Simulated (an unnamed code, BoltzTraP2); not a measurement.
# Band extrema and thermoelectric coefficients of NaFeO2, part 2 of 5

Aim: where do the bands of NaFeO2 have their extrema, how heavy are electrons and holes, and what Seebeck coefficient follows?

unnamed code; DFT PBEsol+U, scalar-relativistic, plane waves, PAW.

So far, gap on the ground-state mesh (eV): step 2 (a first look on a coarse mesh) 1.80.

## Step 3: Relaxation

Gaps and masses hang on the geometry, which is therefore relaxed at this level first.

Input file input.yaml:

```yaml
crystal:
  lattice:
    - [1.509003, 0.871223, 5.337055]
    - [-1.509003, 0.871223, 5.337055]
    - [0.0, -1.742447, 5.337055]
  atoms:
    - { symbol: Na, position: [1.0, 0.0, 0.0] }
    - { symbol: Fe, position: [0.5, 0.5, 0.5], spin: 4.37 }
    - { symbol: O, position: [0.765139, 0.765139, 0.765139], spin: 0.33 }
    - { symbol: O, position: [0.234861, 0.234861, 0.234861], spin: 0.33 }
kpoints:
  mp_grid: { grid: [12, 12, 12] }
hamiltonian:
  xc: pbesol
  hubbard: { sites: [{ species: Fe, l: d, u_eff: 5.3 }] }
scf:
  occupations: { method: gaussian, width: 0.02 }
output:
  forces: true
  stress: true
  eigenvalues: true
  populations: true
  write_density: true
  write_potential: true
  elf: true
  volumetric_format: npy
magnetization:
  spin_polarized: true
relax:
  adjacent_minimum: "off"
  f_tol: 0.005
  max_steps: 80
  cell: { stress_tol: 0.05 }
```

Run with:

```sh
> dft run input.yaml --threads 2 --pin off --max-ram 5120MiB --backend cpu --events-out ev --progress --plain --runs-dir out
```

Numbers of over 12 decimals in the logs are rounded to 6 here.

The log of the run:

```text
Warning: where an SCF of this run starts from atoms to list the orders of its open shells, Fe (site 1, from 0) starts with 4.00 μB on its 3d shell, in the place of the 4.37 μB that the deck gives it: its open shells can hold no more by Hund's first rule. To start from spheres of the given moment, type scf.initial_density.shell_occupations: []
[...]
Crystal: 4 atoms, lattice volume = 42.099 Å³
Basis set: ecut = 420 eV, 809 PW (Γ), FFT grids on a1−a2, a2, −a2+a3, exchange–correlation on 48×80×48 points (8 copies of the dense FFT grid, shifted against one another)
Bands: 26, of which v1, the nominal top of the filled ones, is band 19 counted from 1 (18 counted from 0)
Symmetry: 12 space group operations
[...]
k-points: 189 of 1728
[...]
Starting moments: Σ|m| = 5.03 μB on 3 of 4 sites
[...]
SCF iter   1: F=—  HF=-7045.315463 eV  |F-HF|=—  |Δ(HF+E_count)|=         —  Δρ=7.20e-2 (↑7.20e-2 ↓5.78e-2)  dr2=2.23e0  dr2_m=1.06e0  M=5.000 μB ∫|m|=5.000 μB  β_m=0.30  ethr=3.10e-3  ⟨swp⟩=5.3  Hψ=38209  notcnv=0
[...]
SCF iter  13: F=-7044.894174 eV  HF=-7044.894174 eV  |F-HF|=8.28e-10  |Δ(HF+E_count)|=   3.67e-9  Δρ=1.63e-6 (↑1.41e-6 ↓1.63e-6)  dr2=1.21e-9  dr2_m=6.92e-10  M=5.000 μB ∫|m|=5.000 μB  ethr=1.26e-10  ⟨swp⟩=5.0  Hψ=48746  notcnv=0
SCF 1 converged in 13 iterations: F = -7044.894174 eV  dr2 = 1.21e-9
[...]
relax step   1: F+E_penalty+E_count = -7044.89417391 eV  Δ(F+E_penalty+E_count) = +0.000e0 eV  max|allowed force component| = 2.432e-2 eV/Å  Δτ_max = 0.0000 Å  P = +2.019 GPa  Ω = 42.099 Å³  (13 SCF iters, dr2 threshold 1.00e-7 eV, accepted)
Crystal: 4 atoms, lattice volume = 42.485 Å³
Basis set: ecut = 420 eV, 821 PW (Γ), FFT grids on a1−a2, a2, −a2+a3, exchange–correlation on 48×80×48 points (8 copies of the dense FFT grid, shifted against one another)
[...]
Starting moments: Σ|m| = 5.03 μB on 3 of 4 sites; this step starts from the density that it was given
[...]
iter 1 solved again at ethr=4.55e-7 eV; its pass at ethr=3.10e-3 eV (dr2=1.68e-4 eV) is discarded
[...]
SCF iter   5: F=-7044.896355 eV  HF=-7044.896355 eV  |F-HF|=2.58e-8  |Δ(HF+E_count)|=   2.39e-6  Δρ=2.50e-5 (↑9.02e-6 ↓2.50e-5)  dr2=9.92e-8  dr2_m=9.30e-8  M=5.000 μB ∫|m|=5.000 μB  ethr=1.08e-9  ⟨swp⟩=8.8  Hψ=61912  notcnv=0
SCF 2 converged in 5 iterations: F = -7044.896355 eV  dr2 = 9.92e-8
relax step   2: F+E_penalty+E_count = -7044.89635543 eV  Δ(F+E_penalty+E_count) = -2.182e-3 eV  max|allowed force component| = 5.273e-3 eV/Å  Δτ_max = 0.0053 Å  P = +0.793 GPa  Ω = 42.485 Å³  energy of the carried Pulay correction = -1.460e-3 eV  (5 SCF iters, dr2 threshold 4.00e-7 eV, accepted)
Crystal: 4 atoms, lattice volume = 42.762 Å³
Basis set: ecut = 420 eV, 827 PW (Γ), FFT grids on a1−a2, a2, −a2+a3, exchange–correlation on 48×80×48 points (8 copies of the dense FFT grid, shifted against one another)
[...]
SCF iter   5: F=-7044.896104 eV  HF=-7044.896104 eV  |F-HF|=1.25e-8  |Δ(HF+E_count)|=   1.42e-6  Δρ=1.10e-5 (↑9.94e-6 ↓1.10e-5)  dr2=2.74e-8  dr2_m=3.49e-8  M=5.000 μB ∫|m|=5.000 μB  ethr=1.08e-9  ⟨swp⟩=8.4  Hψ=62909  notcnv=0
SCF 3 converged in 5 iterations: F = -7044.896104 eV  dr2 = 2.74e-8
relax step   3: F+E_penalty+E_count = -7044.89610450 eV  Δ(F+E_penalty+E_count) = +2.509e-4 eV  max|allowed force component| = 2.826e-3 eV/Å  Δτ_max = 0.0030 Å  P = -0.009 GPa  Ω = 42.762 Å³  energy of the carried Pulay correction = -2.503e-3 eV  (5 SCF iters, dr2 threshold 4.00e-7 eV, accepted)
[...]
relax step   4: F+E_penalty+E_count = -7044.89879030 eV  Δ(F+E_penalty+E_count) = -2.686e-3 eV  max|allowed force component| = 3.275e-3 eV/Å  Δτ_max = 0.0000 Å  P = +0.098 GPa  Ω = 42.762 Å³  stress off target by 1.16e-1 GPa  SCF on the basis re-selected at this cell (its energy is not comparable with the rows above)  (9 SCF iters)
[...]
relax step   5: F+E_penalty+E_count = -7044.89866983 eV  Δ(F+E_penalty+E_count) = +1.205e-4 eV  max|allowed force component| = 1.094e-4 eV/Å  Δτ_max = 0.0006 Å  P = +0.003 GPa  Ω = 42.798 Å³  energy of the carried Pulay correction = -1.342e-4 eV  (4 SCF iters, dr2 threshold 3.37e-8 eV, accepted)
[...]
SCF iter   5: F=-7044.898805 eV  HF=-7044.898805 eV  |F-HF|=1.82e-12  |Δ(HF+E_count)|=  4.37e-11  Δρ=3.58e-7 (↑2.84e-7 ↓3.58e-7)  dr2=2.79e-11  dr2_m=2.66e-11  M=5.000 μB ∫|m|=5.000 μB  ethr=1.00e-12  ⟨swp⟩=5.0  Hψ=37276  notcnv=0
SCF 6 converged in 5 iterations: F = -7044.898805 eV  dr2 = 2.79e-11
relax step   6: F+E_penalty+E_count = -7044.89880485 eV  Δ(F+E_penalty+E_count) = -1.350e-4 eV  max|allowed force component| = 1.448e-4 eV/Å  Δτ_max = 0.0000 Å  P = +0.006 GPa  Ω = 42.798 Å³  stress off target by 6.80e-3 GPa  SCF on the basis re-selected at this cell (its energy is not comparable with the rows above)  (5 SCF iters)
[...]
SCF converged after 5 iterations
Magnetization: 5.0000 μB (21.0000 up, 16.0000 down)
Absolute magnetization: 5.0003 μB (∫|ρ↑−ρ↓|, with the PAW one-centre terms)
[...]
Per-site moments (μB) at R_I (Å): [(0.00799856, 0.976961), (3.982831, 0.851009), (0.301875, 0.851009), (0.301875, 0.851009)]
Free energy (F): -7044.898805 eV
[...]
Internal energy: -7044.898805 eV  (E = F + TS)
E sigma→0 (E₀):  -7044.898805 eV
Fermi energy:    9.554156 eV
[...]
--- Forces (eV/Å), atoms counted from 1 ---
  atom   1  Na     0.00000000     0.00000000     0.00000000
  atom   2  Fe     0.00000000     0.00000000     0.00000000
  atom   3  O     -0.00000000    -0.00000000     0.00014476
  atom   4  O      0.00000000     0.00000000    -0.00014476
  max |Σ_I F_I| component: 1.16e-18 eV/Å
--- Stress (GPa, compression-positive) ---
        0.005020       0.000000      -0.000000
        0.000000       0.005020      -0.000000
       -0.000000      -0.000000       0.006795
  P = ⅓ Tr σ = 0.0056 GPa (0.056 kbar)
--- Band table (eV; the first three rows and the last of 378) ---
  k-point 0 ↑: bands = [... 15 lower, 5.0533, 7.2613, 7.4034, 7.4034, 8.5872, 8.5872, 12.0888, 15.7532, ... 3 higher]
  k-point 1 ↑: bands = [... 15 lower, 5.0426, 7.1018, 7.3023, 7.3586, 8.3309, 8.5529, 12.4717, 16.0668, ... 3 higher]
  k-point 2 ↑: bands = [... 15 lower, 4.9805, 6.5252, 7.2029, 7.3742, 7.6867, 8.4877, 13.3855, 16.8019, ... 3 higher]
  k-point 188 ↓: bands = [... 15 lower, 7.8931, 10.7411, 10.7411, 11.2783, 12.1844, 12.1844, 14.8957, 15.0399, ... 3 higher]
Occupation matrices written to <dir>
--- Relaxed structure (4 steps of the walk, 4 accepted, 2 SCFs on fresh bases) ---
  F+E_penalty+E_count = -7044.89880485 eV   max|allowed force component| = 1.448e-4 eV/Å   (the final SCF, on the basis selected at the relaxed cell)
  cell:  # Å, volume = 42.7980 Å³
    - [1.518041, 0.876441, 5.361243]
    - [-1.518041, 0.876441, 5.361243]
    - [0, -1.752883, 5.361243]
  atoms:
    - { symbol: Na, position: [1.000000, 0.0, 0.0] }
    - { symbol: Fe, position: [0.5, 0.5, 0.500000] }
    - { symbol: O, position: [0.765692, 0.765692, 0.765692] }
    - { symbol: O, position: [0.234308, 0.234308, 0.234308] }
--- Löwdin populations: 4 sites ---
  site symbol       q [e]    m [muB]
     0     Na      8.2911     0.0114
     1     Fe     14.3834     4.1394
     2      O      7.0547     0.4127
     3      O      7.0547     0.4127
  spilling = 0.005842 (of n_electrons = 37.000000)
```

Wall time 28 s (2 threads of AMD EPYC 9R45, shared host); peak memory 0.8 GiB.

The steps of the relaxation:

| step | energy less that of the first step (eV) | largest force component (eV/Å) | pressure (GPa) | volume (Å³) |
| --- | --- | --- | --- | --- |
| 1 | 0.0000 | 0.0243 | 2.02 | 42.10 |
| 2 | -0.0022 | 0.0053 | 0.79 | 42.48 |
| 3 | -0.0019 | 0.0028 | -0.01 | 42.76 |
| 4* | -0.0046 | 0.0033 | 0.10 | 42.76 |
| 5 | -0.0045 | 0.0001 | 0.00 | 42.80 |
| 6* | -0.0046 | 0.0001 | 0.01 | 42.80 |

Relaxation steps marked * repeat the geometry before them on a plane-wave basis chosen anew for their cell, so energy and pressure can jump there.

Forces are held to the 12 operations that the run works with; a distortion that breaks them can't arise in this run.

```
conventional cell, symmetrised  before   after  change
                         a (Å)   3.018   3.036  +0.6 %
                         b (Å)   3.018   3.036  +0.6 %
                         c (Å)  16.011  16.084  +0.5 %
              volume (Å³/atom)   10.52   10.70  +1.7 %
```

Final coordinates:

```cif
data_structure
_symmetry_space_group_name_H-M 'P 1'
_symmetry_Int_Tables_number 1
_cell_length_a 5.6405
_cell_length_b 5.6405
_cell_length_c 5.6405
_cell_angle_alpha 31.225
_cell_angle_beta 31.225
_cell_angle_gamma 31.225
_cell_volume 42.80
loop_
_atom_site_label
_atom_site_type_symbol
_atom_site_fract_x
_atom_site_fract_y
_atom_site_fract_z
_atom_site_occupancy
Na1 Na 0.00000 0.00000 0.00000 1
Fe2 Fe 0.50000 0.50000 0.50000 1
O3 O 0.76569 0.76569 0.76569 1
O4 O 0.23431 0.23431 0.23431 1
```

Numbers from this step:

```
free energy                         : -7044.8988 eV
site moments                        : 0.007999, 3.983, 0.3019, 0.3019 μB
pressure                            : 0.005612 GPa
energy per atom                     : -1761.2247 eV
volume per atom                     : 10.70 Å³
gap by spin                         : 3.440, 2.499 eV
VBM k                               : -0.5, -0.5, -0.5
CBM k                               : 0, -0.5, -0.5
gap on the ground-state mesh        : 1.810 eV
direct gap on the ground-state mesh : 1.965 eV
```

Spin density in the ac plane of the conventional cell at fractional y = 0.000, with atoms of Na and Fe and O within 0.2 Å of it.

Values in units of 1e0 e/Å³, 24 rows by 14 columns, each cell a mean:
```
0.0 0.0 0.0 0.0 0.0 0.0 0.0 0.0 0.0 0.0 0.0 0.0 0.0 0.0
0.0 0.0 0.0 0.0 0.0 0.0 0.0 0.0 0.0 0.0 0.0 0.0 0.0 0.0
0.0 0.0 0.0 0.0 0.0 0.0 0.0 0.0 0.0 0.0 0.0 0.0 0.0 0.0
0.0 0.0 0.0 0.0 0.1 0.1 0.1 0.1 0.1 0.1 0.0 0.0 0.0 0.0
0.1 0.1 0.0 0.0 0.0 0.1 0.1 0.1 0.1 0.1 0.0 0.0 0.0 0.1
0.4 0.4 0.2 0.1 0.0 0.0 0.0 0.0 0.0 0.0 0.0 0.1 0.2 0.4
0.1 0.1 0.0 0.0 0.0 0.0 0.0 0.0 0.0 0.0 0.0 0.0 0.0 0.1
0.0 0.0 0.0 0.0 0.0 0.0 0.0 0.0 0.0 0.0 0.0 0.0 0.0 0.0
0.0 0.0 0.0 0.0 0.0 0.0 0.0 0.0 0.0 0.0 0.0 0.0 0.0 0.0
0.0 0.0 0.0 0.0 0.0 0.0 0.0 0.0 0.0 0.0 0.0 0.0 0.0 0.0
0.3 0.3 0.1 0.1 0.0 0.0 0.0 0.0 0.0 0.0 0.0 0.1 0.2 0.3
6.6 4.5 2.0 0.6 0.1 0.0 0.0 0.0 0.0 0.1 0.2 0.8 2.4 5.1
4.1 2.9 1.3 0.4 0.1 0.0 0.0 0.0 0.0 0.0 0.1 0.6 1.6 3.2
0.1 0.1 0.1 0.0 0.0 0.0 0.0 0.0 0.0 0.0 0.0 0.0 0.1 0.1
0.0 0.0 0.0 0.0 0.0 0.0 0.0 0.0 0.0 0.0 0.0 0.0 0.0 0.0
0.0 0.0 0.0 0.0 0.0 0.0 0.0 0.0 0.0 0.0 0.0 0.0 0.0 0.0
0.0 0.0 0.0 0.0 0.0 0.0 0.0 0.0 0.0 0.0 0.0 0.0 0.0 0.0
0.1 0.1 0.1 0.0 0.0 0.0 0.0 0.0 0.0 0.0 0.0 0.0 0.1 0.1
0.5 0.4 0.2 0.1 0.0 0.0 0.0 0.0 0.0 0.0 0.0 0.1 0.2 0.4
0.0 0.0 0.0 0.0 0.0 0.1 0.1 0.2 0.1 0.1 0.0 0.0 0.0 0.0
0.0 0.0 0.0 0.0 0.0 0.1 0.1 0.1 0.1 0.1 0.0 0.0 0.0 0.0
0.0 0.0 0.0 0.0 0.0 0.0 0.0 0.0 0.0 0.0 0.0 0.0 0.0 0.0
0.0 0.0 0.0 0.0 0.0 0.0 0.0 0.0 0.0 0.0 0.0 0.0 0.0 0.0
0.0 0.0 0.0 0.0 0.0 0.0 0.0 0.0 0.0 0.0 0.0 0.0 0.0 0.0
```
Columns run along a (3.0 Å), rows up along c (16.1 Å), edges of the conventional cell, whose origin can differ from the input's. Atoms in or near the plane, at fractional coordinates: Na at (0.00, 0.00), Fe at (0.00, 0.50), O at (0.00, 0.77), O at (0.00, 0.23).

ELF in the ac plane of the conventional cell at fractional y = 0.000, with atoms of Na and Fe and O within 0.2 Å of it. It is the smooth field of the valence electrons, not physical close to the nuclei.

Values, 24 rows by 14 columns, each cell a mean:
```
0.45 0.47 0.45 0.29 0.11 0.07 0.12 0.14 0.10 0.06 0.12 0.33 0.47 0.48
0.08 0.07 0.07 0.12 0.26 0.42 0.54 0.58 0.52 0.39 0.21 0.09 0.06 0.07
0.04 0.05 0.10 0.20 0.33 0.43 0.50 0.51 0.49 0.42 0.30 0.16 0.08 0.04
0.18 0.16 0.14 0.12 0.12 0.14 0.16 0.17 0.16 0.14 0.12 0.12 0.14 0.17
0.69 0.68 0.62 0.46 0.26 0.14 0.11 0.11 0.12 0.16 0.31 0.50 0.63 0.68
0.50 0.63 0.77 0.78 0.60 0.33 0.14 0.09 0.17 0.38 0.65 0.79 0.75 0.60
0.79 0.78 0.73 0.60 0.38 0.18 0.07 0.04 0.08 0.20 0.43 0.65 0.75 0.79
0.33 0.28 0.19 0.10 0.05 0.07 0.11 0.13 0.09 0.05 0.04 0.11 0.21 0.30
0.03 0.03 0.03 0.03 0.04 0.06 0.08 0.09 0.07 0.05 0.03 0.03 0.03 0.03
0.06 0.07 0.10 0.17 0.29 0.38 0.43 0.44 0.42 0.37 0.27 0.16 0.10 0.07
0.19 0.17 0.15 0.18 0.31 0.47 0.58 0.61 0.56 0.44 0.28 0.17 0.16 0.18
0.73 0.66 0.51 0.29 0.15 0.15 0.20 0.23 0.20 0.15 0.18 0.35 0.54 0.68
0.61 0.55 0.41 0.25 0.17 0.22 0.30 0.32 0.28 0.20 0.17 0.28 0.44 0.56
0.12 0.12 0.13 0.21 0.36 0.51 0.61 0.64 0.60 0.49 0.31 0.17 0.12 0.12
0.05 0.06 0.08 0.14 0.21 0.26 0.29 0.30 0.29 0.26 0.19 0.11 0.07 0.05
0.04 0.04 0.02 0.02 0.03 0.05 0.09 0.11 0.09 0.06 0.03 0.02 0.03 0.04
0.50 0.45 0.34 0.18 0.07 0.05 0.07 0.09 0.08 0.06 0.10 0.22 0.36 0.46
0.75 0.78 0.79 0.71 0.49 0.25 0.09 0.05 0.12 0.29 0.55 0.73 0.79 0.77
0.54 0.65 0.76 0.74 0.55 0.30 0.14 0.09 0.16 0.34 0.61 0.77 0.75 0.62
0.60 0.57 0.48 0.33 0.18 0.13 0.12 0.12 0.11 0.12 0.21 0.37 0.50 0.58
0.10 0.10 0.10 0.12 0.15 0.19 0.21 0.22 0.20 0.18 0.14 0.11 0.10 0.10
0.03 0.04 0.09 0.20 0.37 0.50 0.58 0.60 0.56 0.48 0.33 0.18 0.08 0.04
0.19 0.16 0.11 0.09 0.17 0.32 0.45 0.49 0.43 0.30 0.15 0.09 0.13 0.17
0.39 0.48 0.53 0.38 0.13 0.04 0.05 0.07 0.05 0.04 0.19 0.44 0.52 0.45
```
Columns run along a (3.0 Å), rows up along c (16.1 Å), edges of the conventional cell, whose origin can differ from the input's. Atoms in or near the plane, at fractional coordinates: Na at (0.00, 0.00), Fe at (0.00, 0.50), O at (0.00, 0.77), O at (0.00, 0.23).

Valence density in the ac plane of the conventional cell at fractional y = 0.000, with atoms of Na and Fe and O within 0.2 Å of it. It is the smooth field of the valence electrons, not physical close to the nuclei.

Ten steps, logarithmic in the rise over the least value, from '0' (0 e/Å³) to '9' (21 e/Å³), each cell a mean:
```
87520000001367
00001111110000
00011222221000
00111222211110
44322111112234
77642100112467
44321000001234
00000001000000
00000001000000
00001111110000
32211222221123
99742111112579
98642111112478
11111222211111
00000111110000
00000001000000
11000000000001
65431000012345
76542110112467
33221122211223
00011222211100
00001222221000
21100111110011
98631000001478
```
Columns run along a (3.0 Å), rows up along c (16.1 Å), edges of the conventional cell, whose origin can differ from the input's. Atoms in or near the plane, at fractional coordinates: Na at (0.00, 0.00), Fe at (0.00, 0.50), O at (0.00, 0.77), O at (0.00, 0.23).

[end of part 2 of 5]

[Launcher and loader lines and one remark on files are left out of these logs.]

[Logs are printed without paths, hosts, clocks, repeated set-up lines and the standing remarks that a program may print on its own settings, such as how far it seeks lower states.]

[Hosts, paths, dates, database ids (printed as entryN), source tags and the programs' standing remarks are cut or masked in the printed files.]
